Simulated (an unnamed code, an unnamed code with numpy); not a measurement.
**Band extrema and thermoelectric coefficients of SiC (Moissanite 3C)**

Aim: where do the bands of SiC (Moissanite 3C) have their extrema, how heavy are electrons and holes, and what Seebeck coefficient follows?

Method: DFT PBE, scalar-relativistic, plane waves, norm-conserving pseudopotentials, in the unnamed code.

Experimental background.

For SiC, cubic 3C zincblende (literature value), “Insight into the structural, elastic and electronic properties of a new orthorhombic 6O-SiC polytype” (2020, pmc:7200658) quotes earlier work: band gap (indirect gap) 2.4 eV [literature value; measurement temperature and method not stated].

Report form: the programs' logs are mostly left out.

### Step 1. Starting point

It takes space group F-43m (No. 216, cubic). The conventional cell has a = 4.358 Å, b = 4.358 Å, c = 4.358 Å, α = 90.00°, β = 90.00°, γ = 90.00°. Si has 4 C at 1.89 Å nearest. C has 4 Si at 1.89 Å nearest. Farther neighbours are not listed.

### Step 2. A first look on a coarse mesh

A coarse mesh with broad smearing shows cheaply whether there is a gap and how far the cell is from rest. The later settings follow from it.

input.yaml reads:

```yaml
crystal:
  lattice:
    - [0.0, 2.179, 2.179]
    - [2.179, 0.0, 2.179]
    - [2.179, 2.179, 0.0]
  atoms:
    - { symbol: Si, position: [0.0, 0.0, 0.0] }
    - { symbol: C, position: [0.75, 0.75, 0.75] }
kpoints:
  mp_grid: { grid: [8, 8, 8] }
hamiltonian:
  xc: pbe
  pseudopotentials: { kind: nc }
scf:
  occupations: { method: gaussian, width: 0.05 }
output:
  forces: true
  stress: true
  eigenvalues: true
```

Launch:

```sh
> dft run input.yaml --threads 4 --pin off --max-ram 9216MiB --backend cpu --events-out ev --progress --plain --runs-dir out
```

Elapsed: 1.2 s, on 4 threads of Arm Neoverse V1, shared host; peak memory 0.23 GiB.

Numbers from this step:

```yaml
free_energy: -279.5555 eV
pressure: 3.439 GPa
energy_per_atom: -139.7777 eV
volume_per_atom: 10.35 Å³
vbm_k: 0, 0, 0
cbm_k: 0, -0.5, -0.5
gap_on_the_ground_state_mesh: 1.348 eV
direct_gap_on_the_ground_state_mesh: 4.541 eV
```

The cell starts compressed (3.4 GPa), and the mesh shows a gap of 1.35 eV.

### Step 3. Run at the given cell

The cell keeps its given size, so that the results do not carry the functional's error in volume. Symmetry or small forces leave the ions in place.

input.yaml, the sections that differ from step 2:

```yaml
kpoints:
  mp_grid: { grid: [10, 10, 10] }
scf:
  occupations: { method: gaussian, width: 0.02 }
output:
  forces: true
  stress: true
  eigenvalues: true
  populations: true
  write_density: true
  write_potential: true
  elf: true
  volumetric_format: npy
# crystal, hamiltonian: as in step 2
```

It took 1.3 s on 4 threads; peak memory 0.3 GiB.

Numbers from this step:

- free energy: -279.5565 eV
- pressure: 3.433 GPa
- energy per atom: -139.7783 eV
- gap on the ground-state mesh: 1.349 eV
- direct gap on the ground-state mesh: 4.542 eV

ELF in the ac plane of a cell with a along [110], b along [-110] and c along [001] of the cube at fractional y = 0.000, with atoms of Si and C within 0.2 Å of it. It is the smooth field of the valence electrons, not physical close to the nuclei.

Values, 7 rows by 16 columns, each cell a mean:
```
0.12 0.20 0.33 0.29 0.27 0.33 0.27 0.14 0.12 0.20 0.33 0.29 0.27 0.33 0.27 0.14
0.34 0.28 0.15 0.07 0.05 0.11 0.23 0.32 0.34 0.28 0.15 0.07 0.05 0.11 0.23 0.32
0.09 0.08 0.08 0.14 0.16 0.10 0.07 0.08 0.09 0.08 0.08 0.14 0.16 0.10 0.07 0.08
0.03 0.11 0.35 0.59 0.64 0.47 0.20 0.05 0.03 0.11 0.35 0.59 0.64 0.47 0.20 0.05
0.18 0.44 0.65 0.52 0.45 0.64 0.56 0.27 0.18 0.44 0.65 0.52 0.45 0.64 0.56 0.27
0.43 0.79 0.84 0.49 0.32 0.75 0.85 0.59 0.43 0.79 0.84 0.49 0.32 0.75 0.85 0.59
0.10 0.57 0.83 0.77 0.73 0.82 0.74 0.26 0.10 0.57 0.83 0.77 0.73 0.82 0.74 0.26
```
Columns run along a (6.2 Å), rows up along c (4.4 Å), edges of the conventional cell, whose origin can differ from the input's. Atoms in or near the plane, at fractional coordinates: Si at (0.50, 0.00), Si at (0.00, 0.00), C at (0.75, 0.25), C at (0.25, 0.25).

Valence density in the ac plane of a cell with a along [110], b along [-110] and c along [001] of the cube at fractional y = 0.000, with atoms of Si and C within 0.2 Å of it. It is the smooth field of the valence electrons, not physical close to the nuclei.

Ten even steps from '0' (0.1 e/Å³) to '9' (1.7 e/Å³), each cell a mean:
```
01110110001100110
11000001111000011
11000001110000001
00000000000000000
00000000000000000
00011100000011000
00134210000233200
01368621001488410
12596952113788731
13699953124899842
13466643124566541
01222221002222220
```
Columns run along a (6.2 Å), rows up along c (4.4 Å), edges of the conventional cell, whose origin can differ from the input's. Atoms in or near the plane, at fractional coordinates: Si at (0.50, 0.00), Si at (0.00, 0.00), C at (0.75, 0.25), C at (0.25, 0.25).

Electrostatic potential energy in the ac plane of a cell with a along [110], b along [-110] and c along [001] of the cube at fractional y = 0.000, with atoms of Si and C within 0.2 Å of it. With pseudopotentials it is smooth inside the atoms' cores, unlike the true potential.

Values in eV, 7 rows by 16 columns, each cell a mean:
```
-63 -30   0   9  10   5 -13 -53 -63 -30   0   9  10   5 -13 -53
  2   6   9  11  11  10   7   3   2   6   9  11  11  10   7   3
 12  12  12  11  11  12  12  12  12  12  12  11  11  12  12  12
 13  13  12   9   9  11  12  13  13  13  12   9   9  11  12  13
 11  11   2 -30 -41  -9   9  11  11  11   2 -30 -41  -9   9  11
 -8   0  -4 -44 -58 -18   2  -5  -8   0  -4 -44 -58 -18   2  -5
-77 -41  -2   5   4   3 -19 -70 -77 -41  -2   5   4   3 -19 -70
```
Columns run along a (6.2 Å; values clipped at the 3rd and 97th percentile), rows up along c (4.4 Å), edges of the conventional cell, whose origin can differ from the input's. Atoms in or near the plane, at fractional coordinates: Si at (0.50, 0.00), Si at (0.00, 0.00), C at (0.75, 0.25), C at (0.25, 0.25).

### Step 4. Bands over the whole zone

Transport needs the bands over the whole zone. They are solved at fixed density on 20×20×20 points, with empty bands.

input.yaml, the sections that differ from step 3:

```yaml
kpoints:
  mp_grid: { grid: [10, 10, 10] }
  band_path:
    path:
      - [[0.0, 0.0, 0.0], [-0.5, -0.5, 0.0], [-0.375, -0.375, 0.25]]
      - [[-0.375, 0.0, 0.375], [0.0, 0.0, 0.0], [0.0, 0.0, 0.5], [-0.5, -0.25, 0.25], [-0.5, -0.5, 0.0]]
    npoints: 8
scf:
  occupations: { method: gaussian, width: 0.01 }
  n_extra_bands: 8
output:
  eigenvalues: true
  boltztrap: { nscf_kmesh: [20, 20, 20] }
checkpoint:
  read: start.run
  write: ck
  compress: false
  write_wavefunctions: false
  write_every: 100000
# crystal, hamiltonian: as in step 3
```

Run time: 5.4 s. Hardware: 4 threads; peak memory 0.29 GiB.

The electronic bands at the labelled points (eV, zero at the Fermi level of the run; v1 is the highest filled band, c1 the lowest empty one):

```csv
point,v3,v2,v1,c1,c2
Γ,-0.67,-0.67,-0.67,5.54,6.62
halfway,-4.03,-2.61,-2.61,3.37,5.66
X,-8.48,-3.87,-3.87,0.67,3.64
halfway,-8.32,-4.91,-3.71,1.42,4.62
U,-7.96,-6.22,-3.27,2.42,7.08
jump to K,-7.96,-6.22,-3.27,2.42,7.08
halfway,-5.16,-3.60,-1.21,6.09,7.15
Γ,-0.67,-0.67,-0.67,5.54,6.62
halfway,-4.97,-1.28,-1.28,5.30,7.22
L,-9.22,-1.73,-1.73,4.74,6.54
halfway,-8.51,-4.39,-2.94,4.57,6.59
W,-7.71,-5.67,-5.37,4.53,8.75
halfway,-8.17,-4.75,-4.73,2.38,5.33
X,-8.48,-3.87,-3.87,0.67,3.64
```

The path shows an indirect gap of 1.35 eV (valence top at Γ, conduction bottom at X). The least direct gap is 4.54 eV.

### Step 5. Curvature at the band edges

Central differences along 13 directions give the curvature at each extremum. Two step lengths are used, which the caption names.

input.yaml, the sections that differ from step 4:

```yaml
kpoints:
  mp_grid: { grid: [10, 10, 10] }
output:
  eigenvalues: true
  eigenstates:
    kpoints:
      - [0.0, -0.5, -0.5]
      - [0.0, -0.497225611, -0.497225611]
      - [0.002774389, -0.5, -0.497225611]
      - [0.002774389, -0.497225611, -0.5]
      - [0.001961789, -0.498038211, -0.496076421]
      - [-0.001961789, -0.498038211, -0.5]
      - [0.001961789, -0.496076421, -0.498038211]
      - [-0.001961789, -0.5, -0.498038211]
      [... 98 more points cut here ...]
# crystal, hamiltonian, scf, checkpoint: as in step 4
```

It took 2.8 s on 4 threads; peak memory 0.25 GiB.

Numbers from this step:

```
gap                             : 1.349 eV
least direct gap at the extrema : 4.542 eV
```

Principal masses from central differences at 0.008 and 0.03 1/Å; none where several bands meet, where no mass tensor could be fitted or where the gap at the point is too small for a parabola. Band extrema:

```csv
band,point,k1,k2,k3,valleys in the zone,degeneracy,E - E_VBM (eV),direct gap there (eV),m1 (m_e),m2 (m_e),m3 (m_e),DOS mass of one valley (m_e),conductivity mass (m_e),non-parabolicity (1/eV)
conduction,X,0,-0.5,-0.5,3,1,1.349,4.542,0.227,0.227,0.673,0.326,0.291,-
valence,Γ,0,0,0,1,3,0,6.21,-,-,-,-,-,-
```

Cartesian directions of the cell. Directional masses, by row:

```csv
band,point,branch from the edge,offset from the edge (eV),m along 100 (m_e),m along 010 (m_e),m along 001 (m_e),m along 110 (m_e),m along 101 (m_e),m along 011 (m_e),m along 111 (m_e)
conduction,X,1,0,0.673,0.227,0.227,0.339,0.339,0.227,0.291
valence,Γ,1,0,0.592,0.592,0.592,14.6,14.6,14.6,1.65
valence,Γ,2,0,0.592,0.592,0.592,0.592,0.592,0.592,1.65
valence,Γ,3,0,0.367,0.367,0.367,0.23,0.23,0.23,0.205
```

Band alignment, in eV, zero at the valence-band maximum:

```csv
,energy (eV)
conduction X,1.35
valence Γ,0.00
valence Γ,0.00
valence Γ,0.00
```

The refined gap is 1.349 eV, within a few meV of the value on the ground-state mesh. The valence top is threefold here, which spin–orbit coupling would split.

### Step 6. Boltzmann transport at constant relaxation time

Boltzmann transport with one relaxation time: doping only moves the chemical potential, and τ drops out of the Seebeck and Hall coefficients.

This step: DFT PBE, scalar-relativistic, plane waves, norm-conserving pseudopotentials (unnamed code with numpy post-processing).

This step gave:

- hole density-of-states mass at 300 K: 3.18 m_e, all valleys
- electron density-of-states mass at 300 K: 0.687 m_e, all valleys; rough where light
- gap used: 1.349 eV

Rigid bands, constant relaxation time; rows that the mesh does not resolve are left out; x, y and z agree. Transport, by row, the first 40 of 47 rows:

```csv
T (K),"doping (cm^-3, + holes)",mu - E_VBM (eV),S x (uV/K),sigma/tau x (1/(Ω m s)),kappa_e/tau x (W/(m K s)),S² sigma/tau x (W/(m K² s)),"R_H, B along z (cm³/C)",Lorenz number (1e-8 V²/K²),conductivity mass (m_e),minority/majority carriers,mean S with tau ~ 1/DOS (uV/K)
300,-1.00e21,1.836,-21.9,7.78e19,5.64e14,3.74e10,-0.00571,2.41,0.362,2.00e-32,-10
300,-3.00e20,1.577,-45.9,2.60e19,1.83e14,5.47e10,-0.0193,2.35,0.325,1.50e-27,-27.2
300,-1.00e20,1.457,-89.6,9.14e18,5.97e13,7.34e10,-0.0576,2.17,0.308,4.80e-25,-62.7
300,-1.00e19,1.346,-250,9.45e17,5.34e12,5.91e10,-0.574,1.88,0.298,3.50e-22,-203
300,-3.00e18,1.31,-350.2,2.84e17,1.57e12,3.48e10,-1.91,1.84,0.298,4.60e-21,-300.4
300,-1.00e18,1.281,-443.8,9.48e16,5.21e11,1.87e10,-5.74,1.83,0.297,4.30e-20,-393.3
300,-1.00e17,1.221,-641.7,9.48e15,5.20e10,3.90e9,-57.4,1.83,0.297,4.40e-18,-590.9
300,1.00e17,0.1876,832.8,5.05e15,2.39e10,3.50e9,53.4,1.58,0.558,4.40e-18,798.2
300,1.00e18,0.1281,634.4,5.05e16,2.39e11,2.03e10,5.34,1.58,0.558,4.40e-20,599.8
300,3.00e18,0.0995,539.8,1.51e17,7.19e11,4.41e10,1.78,1.58,0.559,4.90e-21,505.3
300,1.00e19,0.068,436.3,5.04e17,2.40e12,9.59e10,0.532,1.59,0.559,4.30e-22,402.2
300,3.00e19,0.0384,342.3,1.51e18,7.24e12,1.76e11,0.176,1.6,0.561,4.60e-23,309.3
300,1.00e20,0.0032,240.9,4.95e18,2.45e13,2.87e11,0.052,1.65,0.569,3.50e-24,211.3
300,3.00e20,-0.0369,153.1,1.43e19,7.69e13,3.35e11,0.0165,1.8,0.592,2.50e-25,129.4
300,1.00e21,-0.1102,76,4.30e19,2.80e14,2.48e11,0.00446,2.17,0.656,4.40e-27,54.9
600,-1.00e21,1.831,-43.4,7.73e19,1.09e15,1.46e11,-0.00571,2.36,0.364,1.70e-16,-21.4
600,-3.00e20,1.567,-88.2,2.57e19,3.35e14,2.00e11,-0.0193,2.18,0.33,9.10e-14,-57.3
600,-1.00e20,1.437,-154.5,8.94e18,1.07e14,2.13e11,-0.0577,1.99,0.315,3.40e-12,-116.1
600,-3.00e19,1.346,-245.8,2.73e18,3.09e13,1.65e11,-0.192,1.88,0.31,6.60e-11,-201.1
600,-1.00e19,1.28,-336.7,9.15e17,1.01e13,1.04e11,-0.576,1.85,0.308,7.00e-10,-289.4
600,-3.00e18,1.215,-439.1,2.75e17,3.02e12,5.30e10,-1.92,1.83,0.307,8.30e-9,-390.8
600,-1.00e18,1.157,-533.4,9.18e16,1.01e12,2.61e10,-5.76,1.83,0.307,7.60e-8,-484.8
600,-1.00e17,1.038,-731.6,9.18e15,1.01e11,4.91e9,-57.6,1.83,0.307,7.70e-6,-682.9
600,1.00e17,0.4288,912,4.53e15,4.52e10,3.77e9,48.5,1.66,0.622,7.70e-6,879.7
600,1.00e18,0.3097,713.6,4.53e16,4.49e11,2.31e10,4.85,1.65,0.622,7.70e-8,681.7
600,3.00e18,0.2528,619,1.36e17,1.35e12,5.20e10,1.62,1.65,0.623,8.50e-9,587.1
600,1.00e19,0.1902,515.4,4.52e17,4.50e12,1.20e11,0.485,1.66,0.623,7.60e-10,483.5
600,3.00e19,0.1325,421,1.35e18,1.35e13,2.40e11,0.161,1.66,0.624,8.30e-11,389.3
600,1.00e20,0.067,318.4,4.48e18,4.55e13,4.54e11,0.048,1.69,0.629,7.00e-12,287.3
600,3.00e20,9.00e-4,227.2,1.32e19,1.39e14,6.81e11,0.0157,1.76,0.641,6.50e-13,197.2
600,1.00e21,-0.0942,136.3,4.18e19,4.89e14,7.76e11,0.00446,1.95,0.675,3.10e-14,108.9
900,-1.00e21,1.822,-64.5,7.66e19,1.57e15,3.19e11,-0.0057,2.27,0.368,4.50e-11,-33.9
900,-3.00e20,1.55,-124,2.52e19,4.68e14,3.87e11,-0.0192,2.06,0.336,5.00e-9,-85.1
900,-1.00e20,1.403,-200.5,8.71e18,1.51e14,3.50e11,-0.0578,1.92,0.324,1.00e-7,-156.4
900,-3.00e19,1.286,-296.9,2.65e18,4.43e13,2.34e11,-0.193,1.86,0.319,1.50e-6,-249.5
900,-1.00e19,1.194,-389.4,8.87e17,1.47e13,1.35e11,-0.577,1.84,0.318,1.50e-5,-340.8
900,-3.00e18,1.098,-492.2,2.67e17,4.45e12,6.46e10,-1.92,1.86,0.317,1.70e-4,-443.3
900,-1.00e18,1.013,-585.3,8.91e16,1.68e12,3.05e10,-5.76,2.09,0.317,0.0015,-537.4
900,-1.00e17,0.8434,-671.3,1.07e16,1.96e12,4.81e9,-44.5,20.4,-,0.12,-713
900,1.00e17,0.6784,570.1,6.04e15,3.25e12,1.96e9,9.26,59.8,-,0.12,-328.8
```

Mean of the diagonal. Seebeck coefficient against p-type doping:

```csv
p-type doping (cm^-3),300 K (μV/K),600 K (μV/K),900 K (μV/K)
1.0e17,833,912,570
1.0e18,634,714,756
3.0e18,540,619,667
1.0e19,436,515,564
3.0e19,342,421,470
1.0e20,241,318,367
3.0e20,153,227,274
1.0e21,76,136,179
```

The density of states by energy, zero at the valence-band maximum; read off at these points:

```csv
energy (eV),density of states (states/eV/cell)
-1.50,1.06
-1.40,0.996
-1.38,1.07
-1.30,0.994
-1.28,1.08
-1.24,1.07
-1.20,0.961
-1.14,1.05
-1.10,1.07
-1.00,0.82
-0.90,0.71
-0.80,0.645
-0.70,0.527
-0.60,0.541
-0.50,0.486
-0.40,0.394
-0.30,0.380
-0.20,0.315
-0.10,0.235
0.00,0.017
0.10,0
0.20,0
0.30,0
0.40,0
0.50,0
0.60,0
0.70,0
0.80,0
0.90,0
1.00,0
1.10,0
1.20,0
1.30,0
1.40,0.0200
1.50,0.029
1.60,0.046
1.70,0.0560
1.80,0.063
1.90,0.0890
2.00,0.079
2.10,0.1
2.20,0.113
2.30,0.131
2.40,0.139
2.50,0.157
2.60,0.188
2.70,0.204
2.80,0.225
```

Settings: bands on 20×20×20 points, 1607 star functions (5 a point), sums on 120×120×120; no shift of the gap.

The thermal density-of-states mass of electrons, 0.69 mₑ, agrees with 0.68 mₑ from the curvature and the valley count.

### Step 7. Summary of results

```json
{
 "gap": "1.349 eV, indirect",
 "valence-band maximum": "Γ",
 "conduction-band minimum": "X",
 "electron masses (mₑ)": "0.227, 0.227, 0.673",
 "electron valleys": "3",
 "hole masses along [100], from the top branch down (mₑ)": "0.592, 0.592, 0.367",
 "hole masses along [111], from the top branch down (mₑ)": "1.65, 1.65, 0.205",
 "Seebeck coefficient at 300 K, n-type 1e19 cm⁻³ (x, y, z)": "-250, -250, -250 µV/K",
 "Seebeck coefficient at 300 K, p-type 1e19 cm⁻³ (x, y, z)": "436, 436, 436 µV/K"
}
```

**Reading.** SiC (Moissanite 3C) has an indirect gap of 1.35 eV at this level, from Γ to X, with conductivity masses of 0.29 mₑ (from the curvature) for electrons and 0.56 mₑ (thermal average) for holes. The conduction valley is anisotropic: its heaviest mass is 3.0 times its lightest. The valence top is 3-fold degenerate, so holes have several branches whose masses depend on direction. At 1e20 cm⁻³ and 300 K the power factor over τ is larger for holes, by a factor of 3.9; equal relaxation times are assumed, which favours heavy bands. At low doping and high temperature, carriers excited across this gap cut the Seebeck coefficient and raise the Lorenz number. Between 1e17 and 1e18 cm⁻³ the Seebeck coefficient of holes falls by 198 µV/K, the (k/e) ln 10 = 198 µV/K a decade of a non-degenerate gas. At 300 K and 1e18 cm⁻³ the holes give a Lorenz number of 1.58e-8 V²/K², against 1.86e-8 for one parabolic band: bands that are flat along one direction or narrow against kT pull it down (1.49e-8 in two dimensions). Semilocal functionals usually give gaps that are too small, and light masses that are too light along with them. The cell is held at the given size, where this functional leaves a pressure of 3.4 GPa; gaps, masses and elastic constants belong to that cell. Without spin–orbit coupling the valence top is threefold; the coupling would split off one band and change the heavy-hole masses.

Comparison with the measured values:

| quantity | measured | PBE norm-conserving |
| --- | --- | --- |
| band gap (least gap) (eV) | 2.4 | 1.35 (-1.05 eV) |

Measured values from pmc:7200658 (2020).

Verdict: The band gap is off by -1.05 eV: a clear miss. Local and semilocal functionals usually give gaps below the measured ones. Zero-point and thermal motion shift the measured gap.

[Launcher and loader lines and one remark on files are left out of these logs.]

[Logs are printed without paths, hosts, clocks, repeated set-up lines and the standing remarks that a program may print on its own settings, such as how far it seeks lower states.]

[Hosts, paths, dates, database ids (printed as entryN), source tags and the programs' standing remarks are cut or masked in the printed files.]
